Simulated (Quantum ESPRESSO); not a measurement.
# The valence band of MnSb as photoemission sees it, part 12 of 19

What would valence photoemission of MnSb look like, and what sets its shape?

Quantum ESPRESSO 7.5; DFT, PBE, plane waves, ultrasoft GBRV pseudopotentials, scalar-relativistic (the session's first sound run).

So far. Step 6 (With spin–orbit coupling: self-consistent run): The run ends at a pressure of -2.07 GPa. Step 11 (Antiparallel moments: bands): Of the bands kept, 6 cross the Fermi level on this path, both spins counted.

The database entry behind the starting cell differs from later determinations by our own check (a about 0.5 % long), so it need not match the best structure at ambient conditions.

### 14. Projected DOS and spectra

Level of this step: DFT, LDA, plane waves, ultrasoft GBRV pseudopotentials, scalar-relativistic (Quantum ESPRESSO).

projwfc.x splits the states by atom and shell, which the spectra need, since each shell has its own cross section.

Contents of projwfc.in:

```
&projwfc
  prefix = 'pes'
  outdir = './tmp'
  filpdos = 'pes'
  ngauss = 0
  degauss = 0.00735
  DeltaE = 0.05
  Emin = -24.27
  Emax = 23.73
/
```

The run is started by

```bash
OMP_NUM_THREADS=1 mpirun -n 4 projwfc.x -nk 4 -in projwfc.in > projwfc.out
```

The log of the run:

```text
[banner, memory and clock lines left out]
Program PROJWFC v.7.5 starts

          URL

     ./tmp/pes.save/

     IMPORTANT: XC functional enforced from input :
     Exchange-correlation= PZ
                           (   1   1   0   0   0   0   0)
     Any further DFT definition will be discarded
     Please, verify this is what you really want

     G-vector sticks info

     Check: negative core charge=   -0.000033

     Gaussian broadening (read from input): ngauss,degauss=   0    0.007350

     Calling projwave ....

  Problem Sizes
  natomwfc =           44
  nbnd     =           44
  nkstot   =          444
  npwx     =         2512
  nkb      =           72

     Atomic states used for projection
     (read from pseudopotential files):

     state #   1: atom   1 (Sb ), wfc  1 (l=2 m= 1)
     state #   2: atom   1 (Sb ), wfc  1 (l=2 m= 2)
     state #   3: atom   1 (Sb ), wfc  1 (l=2 m= 3)
     state #   4: atom   1 (Sb ), wfc  1 (l=2 m= 4)
     state #   5: atom   1 (Sb ), wfc  1 (l=2 m= 5)
     state #   6: atom   1 (Sb ), wfc  2 (l=0 m= 1)
     state #   7: atom   1 (Sb ), wfc  3 (l=1 m= 1)
     state #   8: atom   1 (Sb ), wfc  3 (l=1 m= 2)
     state #   9: atom   1 (Sb ), wfc  3 (l=1 m= 3)
     state #  10: atom   2 (Sb ), wfc  1 (l=2 m= 1)
     state #  11: atom   2 (Sb ), wfc  1 (l=2 m= 2)
     state #  12: atom   2 (Sb ), wfc  1 (l=2 m= 3)
     state #  13: atom   2 (Sb ), wfc  1 (l=2 m= 4)
     state #  14: atom   2 (Sb ), wfc  1 (l=2 m= 5)
     state #  15: atom   2 (Sb ), wfc  2 (l=0 m= 1)
     state #  16: atom   2 (Sb ), wfc  3 (l=1 m= 1)
     state #  17: atom   2 (Sb ), wfc  3 (l=1 m= 2)
     state #  18: atom   2 (Sb ), wfc  3 (l=1 m= 3)
     state #  19: atom   3 (Mn ), wfc  1 (l=0 m= 1)
     state #  20: atom   3 (Mn ), wfc  2 (l=1 m= 1)
     state #  21: atom   3 (Mn ), wfc  2 (l=1 m= 2)
     state #  22: atom   3 (Mn ), wfc  2 (l=1 m= 3)
     state #  23: atom   3 (Mn ), wfc  3 (l=0 m= 1)
     state #  24: atom   3 (Mn ), wfc  4 (l=2 m= 1)
     state #  25: atom   3 (Mn ), wfc  4 (l=2 m= 2)
     state #  26: atom   3 (Mn ), wfc  4 (l=2 m= 3)
     state #  27: atom   3 (Mn ), wfc  4 (l=2 m= 4)
     state #  28: atom   3 (Mn ), wfc  4 (l=2 m= 5)
     state #  29: atom   3 (Mn ), wfc  5 (l=1 m= 1)
     state #  30: atom   3 (Mn ), wfc  5 (l=1 m= 2)
     state #  31: atom   3 (Mn ), wfc  5 (l=1 m= 3)
     state #  32: atom   4 (Mn ), wfc  1 (l=0 m= 1)
     state #  33: atom   4 (Mn ), wfc  2 (l=1 m= 1)
     state #  34: atom   4 (Mn ), wfc  2 (l=1 m= 2)
     state #  35: atom   4 (Mn ), wfc  2 (l=1 m= 3)
     state #  36: atom   4 (Mn ), wfc  3 (l=0 m= 1)
     state #  37: atom   4 (Mn ), wfc  4 (l=2 m= 1)
     state #  38: atom   4 (Mn ), wfc  4 (l=2 m= 2)
     state #  39: atom   4 (Mn ), wfc  4 (l=2 m= 3)
     state #  40: atom   4 (Mn ), wfc  4 (l=2 m= 4)
     state #  41: atom   4 (Mn ), wfc  4 (l=2 m= 5)
     state #  42: atom   4 (Mn ), wfc  5 (l=1 m= 1)
     state #  43: atom   4 (Mn ), wfc  5 (l=1 m= 2)
     state #  44: atom   4 (Mn ), wfc  5 (l=1 m= 3)

 k =   0.0000000000  0.0000000000  0.0000000000
==== e(   1) =   -68.47664 eV ====
     psi = 0.498*[#  19]+0.498*[#  32]+0.001*[#  23]+0.001*[#  36]
    |psi|^2 = 1.000
==== e(   2) =   -68.46944 eV ====
     psi = 0.492*[#  19]+0.492*[#  32]+0.006*[#   7]+0.006*[#  16]+0.002*[#  23]
          +0.002*[#  36]
    |psi|^2 = 1.000
==== e(   3) =   -37.66386 eV ====
     psi = 0.249*[#  21]+0.249*[#  22]+0.249*[#  34]+0.249*[#  35]
    |psi|^2 = 1.000
==== e(   4) =   -37.66386 eV ====
     psi = 0.249*[#  21]+0.249*[#  22]+0.249*[#  34]+0.249*[#  35]
    |psi|^2 = 1.000
==== e(   5) =   -37.65607 eV ====
     psi = 0.250*[#  21]+0.250*[#  22]+0.250*[#  34]+0.250*[#  35]
    |psi|^2 = 1.000
==== e(   6) =   -37.65607 eV ====
     psi = 0.250*[#  21]+0.250*[#  22]+0.250*[#  34]+0.250*[#  35]
    |psi|^2 = 1.000
==== e(   7) =   -37.46652 eV ====
     psi = 0.497*[#  20]+0.497*[#  33]+0.003*[#  29]+0.003*[#  42]
    |psi|^2 = 1.000
==== e(   8) =   -37.38393 eV ====
     psi = 0.494*[#  20]+0.494*[#  33]+0.005*[#  29]+0.005*[#  42]
    |psi|^2 = 1.000
==== e(   9) =   -16.96333 eV ====
     psi = 0.250*[#   2]+0.250*[#   3]+0.250*[#  11]+0.250*[#  12]
    |psi|^2 = 1.000
==== e(  10) =   -16.96333 eV ====
     psi = 0.250*[#   2]+0.250*[#   3]+0.250*[#  11]+0.250*[#  12]
    |psi|^2 = 1.000
==== e(  11) =   -16.94198 eV ====
     psi = 0.499*[#   1]+0.499*[#  10]+0.001*[#  29]+0.001*[#  42]
    |psi|^2 = 1.000
==== e(  12) =   -16.94037 eV ====
     psi = 0.250*[#   2]+0.250*[#   3]+0.250*[#  11]+0.250*[#  12]
    |psi|^2 = 1.000
==== e(  13) =   -16.94037 eV ====
     psi = 0.250*[#   2]+0.250*[#   3]+0.250*[#  11]+0.250*[#  12]
    |psi|^2 = 1.000
==== e(  14) =   -16.94016 eV ====
     psi = 0.500*[#   1]+0.500*[#  10]
    |psi|^2 = 1.000
==== e(  15) =   -16.93030 eV ====
     psi = 0.250*[#   4]+0.250*[#   5]+0.250*[#  13]+0.250*[#  14]
    |psi|^2 = 1.000
==== e(  16) =   -16.93030 eV ====
     psi = 0.250*[#   4]+0.250*[#   5]+0.250*[#  13]+0.250*[#  14]
    |psi|^2 = 1.000
[...]
psi = 0.249*[#   4]+0.249*[#   5]+0.249*[#  13]+0.249*[#  14]
[...]
psi = 0.249*[#   4]+0.249*[#   5]+0.249*[#  13]+0.249*[#  14]
[...]
psi = 0.258*[#   6]+0.258*[#  15]+0.238*[#  23]+0.238*[#  36]+0.002*[#  19]
          +0.002*[#  32]
[...]
psi = 0.309*[#   6]+0.309*[#  15]+0.188*[#  29]+0.188*[#  42]+0.002*[#  20]
          +0.002*[#  33]
[...]
psi = 0.307*[#   7]+0.307*[#  16]+0.122*[#  23]+0.122*[#  36]+0.069*[#  24]
          +0.069*[#  37]+0.002*[#  19]+0.002*[#  32]
[...]
psi = 0.120*[#  27]+0.120*[#  28]+0.120*[#  40]+0.120*[#  41]+0.072*[#   8]
          +0.072*[#   9]+0.072*[#  17]+0.072*[#  18]+0.058*[#  25]+0.058*[#  26]
          +0.058*[#  38]+0.058*[#  39]
[...]
psi = 0.120*[#  27]+0.120*[#  28]+0.120*[#  40]+0.120*[#  41]+0.072*[#   8]
          +0.072*[#   9]+0.072*[#  17]+0.072*[#  18]+0.058*[#  25]+0.058*[#  26]
          +0.058*[#  38]+0.058*[#  39]
[...]
psi = 0.480*[#  24]+0.480*[#  37]+0.008*[#  23]+0.008*[#  36]+0.004*[#   6]
          +0.004*[#  15]
[...]
psi = 0.173*[#  25]+0.173*[#  26]+0.173*[#  38]+0.173*[#  39]+0.073*[#  27]
          +0.073*[#  28]+0.073*[#  40]+0.073*[#  41]
[...]
psi = 0.173*[#  25]+0.173*[#  26]+0.173*[#  38]+0.173*[#  39]+0.073*[#  27]
          +0.073*[#  28]+0.073*[#  40]+0.073*[#  41]
[...]
psi = 0.430*[#  24]+0.430*[#  37]+0.050*[#   7]+0.050*[#  16]+0.019*[#  23]
          +0.019*[#  36]
[...]
+0.056*[#  38]+0.056*[#  39]
[...]
+0.001*[#  43]+0.001*[#  44]
[...]
+0.001*[#  43]+0.001*[#  44]
[...]
+0.008*[#  38]+0.008*[#  39]
[...]
+0.004*[#  44]
[...]
+0.004*[#  44]
[...]
+0.009*[#  41]
[...]
+0.009*[#  41]
[...]
k =   0.0000000000  0.0000000000  0.2153979239
[...]
psi = 0.499*[#   1]+0.499*[#  10]
[...]
psi = 0.500*[#   1]+0.500*[#  10]
[...]
+0.002*[#  24]+0.002*[#  37]+0.001*[#  20]+0.001*[#  33]
[...]
k =   0.0000000000  0.0000000000  0.2871972318
[...]
psi = 0.499*[#  20]+0.499*[#  33]
[...]
psi = 0.499*[#   1]+0.499*[#  10]
[...]
psi = 0.499*[#   1]+0.499*[#  10]
[...]
k =   0.0000000000  0.0000000000 -0.3589965398
[...]
psi = 0.499*[#  20]+0.499*[#  33]
[...]
psi = 0.499*[#  20]+0.499*[#  33]
[...]
psi = 0.499*[#   1]+0.499*[#  10]
[...]
psi = 0.499*[#   1]+0.499*[#  10]
[...]
k =   0.0000000000  0.0641500299  0.0000000000
[...]
+0.053*[#  38]+0.053*[#  39]+0.005*[#  29]+0.005*[#  42]
[...]
+0.003*[#  30]+0.003*[#  31]+0.003*[#  43]+0.003*[#  44]
[...]
k =   0.0000000000  0.0641500299  0.0717993080
[...]
+0.002*[#  19]+0.002*[#  32]+0.002*[#   7]+0.002*[#  16]
[...]
+0.053*[#  38]+0.053*[#  39]+0.005*[#  29]+0.005*[#  42]
[...]
+0.003*[#   8]+0.003*[#   9]+0.003*[#  17]+0.003*[#  18]
[...]
+0.005*[#  24]+0.005*[#  37]+0.001*[#   7]+0.001*[#  16]
[...]
+0.001*[#  25]+0.001*[#  26]+0.001*[#  38]+0.001*[#  39]
[...]
+0.015*[#  24]+0.015*[#  37]+0.009*[#  29]+0.009*[#  42]
[...]
+0.003*[#  43]+0.003*[#  44]+0.002*[#  24]+0.002*[#  37]
[...]
k =   0.0000000000  0.0641500299  0.1435986159
[...]
+0.005*[#  43]+0.005*[#  44]+0.003*[#  19]+0.003*[#  32]
[...]
+0.001*[#  19]+0.001*[#  20]+0.001*[#  32]+0.001*[#  33]
[...]
+0.006*[#  17]+0.006*[#  18]+0.003*[#   7]+0.003*[#  16]
[...]
+0.011*[#   7]+0.011*[#  16]+0.003*[#  24]+0.003*[#  37]
[...]
+0.004*[#  30]+0.004*[#  31]+0.004*[#  43]+0.004*[#  44]
[...]
k =   0.0000000000  0.0641500299  0.2153979239
[...]
psi = 0.249*[#  21]+0.249*[#  22]+0.249*[#  34]+0.249*[#  35]
[...]
psi = 0.249*[#  21]+0.249*[#  22]+0.249*[#  34]+0.249*[#  35]
[...]
psi = 0.250*[#  21]+0.250*[#  22]+0.250*[#  34]+0.250*[#  35]
[...]
psi = 0.250*[#  21]+0.250*[#  22]+0.250*[#  34]+0.250*[#  35]
[...]
psi = 0.498*[#  20]+0.498*[#  33]
[...]
psi = 0.497*[#  20]+0.497*[#  33]+0.001*[#  29]+0.001*[#  42]
[...]
+0.007*[#  37
[... cut ...]
 16]
[...]
+0.001*[#  24]+0.001*[#  37]
[...]
+0.001*[#  24]+0.001*[#  37]
[...]
+0.006*[#  24]+0.006*[#  37]+0.005*[#  23]+0.005*[#  36]
[...]
+0.007*[#  23]+0.007*[#  36]+0.006*[#  24]+0.006*[#  37]
[...]
+0.002*[#  24]+0.002*[#  37]
[...]
+0.001*[#  27]+0.001*[#  28]+0.001*[#  40]+0.001*[#  41]
[...]
+0.001*[#   7]+0.001*[#  16]
[...]
k =   0.2777777778  0.5452752542  0.2871972318
[...]
psi = 0.249*[#  21]+0.249*[#  22]+0.249*[#  34]+0.249*[#  35]
[...]
psi = 0.249*[#  21]+0.249*[#  22]+0.249*[#  34]+0.249*[#  35]
[...]
psi = 0.249*[#  21]+0.249*[#  22]+0.249*[#  34]+0.249*[#  35]
[...]
psi = 0.498*[#  20]+0.498*[#  33]
[...]
psi = 0.498*[#  20]+0.498*[#  33]
[...]
+0.102*[#  10]
[...]
+0.002*[#   5]+0.002*[#  13]+0.002*[#  14]
[...]
+0.008*[#  10]
[...]
+0.002*[#  29]+0.002*[#  36]+0.002*[#  42]
[...]
+0.002*[#  42]+0.002*[#  23]+0.002*[#  36]
[...]
+0.003*[#  24]+0.003*[#  32]+0.003*[#  37]
[...]
+0.007*[#  40]+0.007*[#  41]+0.003*[#   6]+0.003*[#  15]
[...]
+0.001*[#  32]
[...]
+0.001*[#  33]
[...]
+0.002*[#  29]+0.002*[#  42]
[...]
+0.002*[#  43]+0.002*[#  44]
[...]
+0.007*[#  18]+0.005*[#  23]+0.005*[#  36]
[...]
+0.006*[#  29]+0.006*[#  42]+0.006*[#  23]+0.006*[#  36]
[...]
+0.002*[#  23]+0.002*[#  36]
[...]
+0.001*[#   9]+0.001*[#  17]+0.001*[#  18]
[...]
+0.004*[#  15]
[...]
+0.004*[#  15]+0.001*[#  24]+0.001*[#  37]
[...]
+0.005*[#  23]+0.005*[#  36]+0.004*[#  24]+0.004*[#  37]
[...]
psi = 0.142*[#   7]+0.142*[#  16]+0.079*[#  25]+0.079*[#  26]+0.079*[#  38]
[...]
+0.005*[#  23]+0.005*[#  36]+0.003*[#  24]+0.003*[#  37]
    |psi|^2 = 0.970
==== e(  37) =    17.62248 eV ====
     psi = 0.205*[#  23]+0.205*[#  36]+0.042*[#   6]+0.042*[#  15]+0.041*[#  30]
[...]
+0.003*[#  41]+0.002*[#  19]+0.002*[#  32]
    |psi|^2 = 0.923
==== e(  38) =    18.03813 eV ====
     psi = 0.120*[#  23]+0.120*[#  36]+0.081*[#  30]+0.081*[#  31]+0.081*[#  43]
[...]
+0.005*[#  38]+0.005*[#  39]+0.002*[#  19]+0.002*[#  32]
    |psi|^2 = 0.879
==== e(  39) =    18.42741 eV ====
     psi = 0.091*[#  30]+0.091*[#  31]+0.091*[#  43]+0.091*[#  44]+0.078*[#   6]
[...]
+0.001*[#  41]
    |psi|^2 = 0.858
==== e(  40) =    18.96563 eV ====
     psi = 0.125*[#  23]+0.125*[#  36]+0.072*[#   8]+0.072*[#   9]+0.072*[#  17]
[...]
+0.003*[#  39]
    |psi|^2 = 0.762
==== e(  41) =    19.90732 eV ====
     psi = 0.170*[#  29]+0.170*[#  42]+0.053*[#   8]+0.053*[#   9]+0.053*[#  17]
[...]
+0.002*[#  28]+0.002*[#  40]+0.002*[#  41]+0.001*[#   7]+0.001*[#  16]

    |psi|^2 = 0.631
==== e(  42) =    20.35236 eV ====
     psi = 0.050*[#  23]+0.050*[#  36]+0.041*[#  29]+0.041*[#  42]+0.014*[#   8]
          +0.014*[#   9]+0.014*[#  17]+0.014*[#  18]+0.008*[#  30]+0.008*[#  31]
          +0.008*[#  43]+0.008*[#  44]+0.007*[#   6]+0.007*[#  15]+0.004*[#  27]
          +0.004*[#  28]+0.004*[#  40]+0.004*[#  41]+0.004*[#  24]+0.004*[#  37]
          +0.001*[#  19]+0.001*[#  25]+0.001*[#  26]+0.001*[#  32]+0.001*[#  38]
          +0.001*[#  39]
    |psi|^2 = 0.316
==== e(  43) =    20.87827 eV ====
     psi = 0.221*[#  29]+0.221*[#  42]+0.051*[#  23]+0.051*[#  36]+0.023*[#  24]
          +0.023*[#  37]+0.005*[#   8]+0.005*[#   9]+0.005*[#  17]+0.005*[#  18]
          +0.003*[#  19]+0.003*[#  32]+0.003*[#   6]+0.003*[#  15]+0.002*[#  30]
          +0.002*[#  31]+0.002*[#  43]+0.002*[#  44]+0.001*[#  27]+0.001*[#  28]
          +0.001*[#  40]+0.001*[#  41]
    |psi|^2 = 0.643
==== e(  44) =    21.12927 eV ====
     psi = 0.041*[#  29]+0.041*[#  42]+0.017*[#   8]+0.017*[#   9]+0.
```

Elapsed: 5.4 s, on 4 MPI ranks of Arm Neoverse V2, shared host; 23 s of CPU time.

This step gave:

```yaml
share_of_occupied_states_in_no_projected_shell: 0.0032 of the occupied states in the window
dos_at_the_fermi_level: 2.391 states/eV/cell
```

The DOS has structure finer than the step of the table below, so its rows give means over 1 eV, whole bins alone (the curve runs from -30.5 to 6.57 eV). Peaks (eV: height): total -28.7: 88.5; Mn 3d -2.2: 7.50, -1.7: 5.28, 0.6: 6.29, 1.3: 4.04; Sb 5p -4.7: 1.32, -3.4: 1.35, -2.8: 1.60, -1.3: 1.40; Mn 4p -9.5: 0.802, -2.7: 0.782, 4.9: 0.611, 6.3: 1.18; Sb 5s -9.1: 2.46.

Table of DOS by E, zero at the Fermi level; means over each step; values in states/eV/cell:

```csv
E (eV),total,Mn 3d,Sb 5p,Mn 4p,Sb 5s,Mn 4s,Sb 4d
-30,0,0,0,0,0,0,0
-29,19.5,0.00416,6.3e-4,0.0154,6.7e-5,0.00540,19.5
-28,0.490,1.0e-4,1.3e-5,3.6e-4,0,1.1e-4,0.490
-27,0,0,0,0,0,0,0
-26,0,0,0,0,0,0,0
-25,0,0,0,0,0,0,0
-24,0,0,0,0,0,0,0
-23,0,0,0,0,0,0,0
-22,0,0,0,0,0,0,0
-21,0,0,0,0,0,0,0
-20,0,0,0,0,0,0,0
-19,0,0,0,0,0,0,0
-18,0,0,0,0,0,0,0
-17,0,0,0,0,0,0,0
-16,0,0,0,0,0,0,0
-15,0,0,0,0,0,0,0
-14,0,0,0,0,0,0,0
-13,0,0,0,0,0,0,0
-12,0.00984,0,7.2e-5,5.9e-4,0.00497,0.00419,0
-11,0.524,0.00140,0.0135,0.123,0.250,0.135,0
-10,1.42,0.0228,0.0329,0.484,0.746,0.136,3.2e-4
-9,2.04,0.113,0.0206,0.496,1.35,0.0600,5.4e-4
-8,0.00204,7.5e-5,4.4e-6,5.6e-4,0.00140,2.8e-6,0
-7,0,0,0,0,0,0,0
-6,0.0523,0.00653,0.0248,0.00473,0.00143,0.0147,0
-5,1.73,0.225,0.867,0.251,0.0491,0.330,5.9e-4
-4,2.52,0.792,1.10,0.326,0.0745,0.218,0.00100
-3,4.86,2.81,1.33,0.521,0.0441,0.124,0.00240
-2,6.70,4.90,1.23,0.410,0.0260,0.105,0.00249
-1,2.96,1.78,0.759,0.266,0.0566,0.0577,0.00139
0,3.07,2.20,0.450,0.187,0.0903,0.0582,0.00144
1,5.28,4.06,0.626,0.260,0.0980,0.144,0.00194
2,2.92,1.54,0.884,0.228,0.155,0.0798,9.9e-4
3,1.75,0.696,0.635,0.155,0.0827,0.141,8.3e-4
4,1.54,0.212,0.395,0.242,0.0959,0.404,0.00136
5,2.15,0.165,0.433,0.509,0.147,0.549,0.00203
6,2.33,0.102,0.378,0.909,0.154,0.330,0.00231
```

The two runs compared:

```csv
quantity,this run,base run,difference
DOS at the Fermi level (states/eV/cell),2.391,2.2353,0.156
```

(Part 12 of 19 ends here.)

[Logs are printed without paths, hosts, clocks, repeated set-up lines and the standing remarks that a program may print on its own settings, such as how far it seeks lower states.]

[Hosts, paths, dates, database ids (printed as entryN), source tags and the programs' standing remarks are cut or masked in the printed files.]

[Maps of the electrostatic potential energy from the unnamed code leave out the sawtooth potential of an applied field or a dipole correction, so their vacuum need not be flat; work functions include it.]

[Peak lists hold at most the 14 tallest peaks of each spectrum; further lines can be left out.]
